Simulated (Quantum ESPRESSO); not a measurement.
**MnPd: energy against a fixed spin moment**

Aim: the energy of MnPd as a function of the total spin moment of its primitive cell.

Calculated with Quantum ESPRESSO 7.5; PBE; plane waves with GBRV 1.5 PBE potentials, no spin-orbit coupling.

Most raw output is cut from this account.

### Step 1. The structure

The structure is tetragonal, space group P4/mmm (No. 123). Conventional cell: a = 2.877 Å, b = 2.877 Å, c = 3.585 Å, α = 90.00°, β = 90.00°, γ = 90.00°. Mn has 8 Pd at 2.71 Å and 4 Mn at 2.88 Å nearest. Pd has 8 Mn at 2.71 Å and 4 Pd at 2.88 Å nearest. Farther neighbours are not listed.

The cell comes from the Crystallography Open Database.

### Step 2. The free run

File pw.in:

```
&CONTROL
  calculation = 'scf'
  prefix = 'pwscf'
  outdir = './tmp'
  pseudo_dir = './pseudo'
  disk_io = 'nowf'
/
&SYSTEM
  ibrav = 0
  nat = 2
  ntyp = 2
  ecutwfc = 40
  ecutrho = 280
  nbnd = 24
  occupations = 'smearing'
  smearing = 'fd'
  degauss = 0.00999582
  nspin = 2
  starting_magnetization(1) = 0.2333
  starting_magnetization(2) = 0
/
&ELECTRONS
  conv_thr = 4d-09
  electron_maxstep = 150
  mixing_beta = 0.3
/
ATOMIC_SPECIES
Mn     54.9380 mn_pbe_v1.5.uspp.F.UPF
Pd    106.4200 pd_pbe_v1.4.uspp.F.UPF
CELL_PARAMETERS bohr
   5.4367420605    0.0000000000    0.0000000000
   0.0000000000    5.4367420605    0.0000000000
   0.0000000000    0.0000000000    6.7746681568
ATOMIC_POSITIONS crystal
Mn      0.0000000000    0.0000000000    0.0000000000
Pd      0.5000000000    0.5000000000    0.5000000000
K_POINTS automatic
10 10 10 0 0 0
```

The run is started by

```bash
$ OMP_NUM_THREADS=1 mpirun -n 2 pw.x -nk 2 -in pw.in > pw.out
```

Run time: 72 s. Hardware: 2 MPI ranks of Arm Neoverse N1, shared host; peak memory 0.24 GiB; 2.4 min of CPU time.

Spin moment in the atom's sphere by atom:

| atom | spin moment in the atom's sphere (μB) |
| --- | --- |
| Mn1 | 3.88 |
| Pd2 | 0.35 |

Numbers from this step:

* smearing term TS: 0.06238 eV
* magnetization: 4.336 μB
* absolute magnetization: 4.433 μB
* final state: ferromagnetic

### Step 3. Moment fixed at 0 μB

The two spin channels are filled to separate Fermi energies, so that the total moment meets the target. Half of the up one less the down one is the slope dE/dM.

Edit pw.in of step 2 so:

```diff
@@ -13,3 +13,3 @@
   ecutrho = 280
-  nbnd = 24
+  nbnd = 26
   occupations = 'smearing'
@@ -18,4 +18,5 @@
   nspin = 2
-  starting_magnetization(1) = 0.2333
+  starting_magnetization(1) = 0.0117
   starting_magnetization(2) = 0
+  tot_magnetization = 0
 /
```

Run time: 91 s. Hardware: 2 MPI ranks; peak memory 0.24 GiB.

Read from the output:

| Quantity | Value |
| --- | --- |
| magnetization | 0 μB |
| absolute magnetization | 0 μB |
| half the difference of the two Fermi energies | -0.6 meV |
| largest moment | 0 μB |

### Step 4. Moment fixed at 0.585 μB

Edit pw.in of step 3 so:

```diff
@@ -18,5 +18,5 @@
   nspin = 2
-  starting_magnetization(1) = 0.0117
+  starting_magnetization(1) = 0.039
   starting_magnetization(2) = 0
-  tot_magnetization = 0
+  tot_magnetization = 0.585
 /
```

Elapsed: 1.8 min, on 2 MPI ranks; peak memory 0.24 GiB.

Spin moment in the atom's sphere by atom:

| atom | spin moment in the atom's sphere (μB) |
| --- | --- |
| Mn1 | 0.685 |
| Pd2 | -0.079 |

This step gave:

```
magnetization                                 : 0.585 μB
absolute magnetization                        : 0.842 μB
half the difference of the two Fermi energies : -187.6 meV
```

### Step 5. Moment fixed at 1.171 μB

Edit pw.in of step 4 so:

```diff
@@ -18,5 +18,5 @@
   nspin = 2
-  starting_magnetization(1) = 0.039
+  starting_magnetization(1) = 0.0781
   starting_magnetization(2) = 0
-  tot_magnetization = 0.585
+  tot_magnetization = 1.171
 /
```

Elapsed: 91 s, on 2 MPI ranks; peak memory 0.24 GiB; 3 min of CPU time.

Read from the output:

| Property | Result |
| --- | --- |
| magnetization | 1.171 μB |
| absolute magnetization | 1.462 μB |
| half the difference of the two Fermi energies | -269 meV |
| largest moment | 1.285 μB |

### Step 6. All moments

The runs not shown differ in the target, the start and the number of states alone. The point at 4.34 μB is the free run, entered with slope zero.

Energy over the lowest against total spin moment:

| total spin moment (μB a cell) | energy over the lowest (meV a cell) |
| --- | --- |
| 0.00 | 1231 |
| 0.58 | 1163 |
| 1.17 | 1027 |
| 1.76 | 855 |
| 2.34 | 661 |
| 2.93 | 441 |
| 3.51 | 210 |
| 4.10 | 27.7 |
| 4.34 | 0 |
| 4.68 | 66.1 |
| 5.27 | 485 |
| 5.85 | 1327 |

dE/dM against total spin moment:

```csv
total spin moment (μB a cell),dE/dM (meV/μB)
0.00,-0.611
0.58,-188
1.17,-269
1.76,-313
2.34,-353
2.93,-395
3.51,-377
4.10,-207
4.34,0
4.68,376
5.27,1086
5.85,1775
```

Table of largest site moment by total spin moment:

```csv
total spin moment (μB a cell),largest site moment (μB)
0.00,4.0e-4
0.58,0.685
1.17,1.29
1.76,1.84
2.34,2.37
2.93,2.89
3.51,3.36
4.10,3.75
4.34,3.88
4.68,4.05
5.27,4.26
5.85,4.43
```

### Step 7. Results

```json
{
 "moment of the free run": "4.34 μB a cell",
 "energy at zero total moment": "1231 meV a cell over the lowest",
 "ΔE/ΔM² from the lowest point to 4.68 and to 4.10 μB": "551 and 487 meV/μB²"
}
```

What this shows: At zero total moment the site moments vanish, so the 1231 meV a cell is the energy of forming them. The points show one minimum alone. The cell holds one seeded atom, so opposed orders, which may lie lower, cannot form in it. Energies are free energies at an electronic temperature of 1580 K, which lowers moments and differences where the moments are itinerant.

[Logs and program files are shortened in this print: banners, set-up blocks, solver, clock and traceback lines can be left out without a mark of their own.]

[Logs are printed without paths, hosts, clocks, repeated set-up lines and the standing remarks that a program may print on its own settings, such as how far it seeks lower states.]

[Hosts, paths, dates, database ids (printed as entryN), source tags and the programs' standing remarks are cut or masked in the printed files.]

[Where a cell is said to come from a database of computed structures, the database is the Materials Project.]
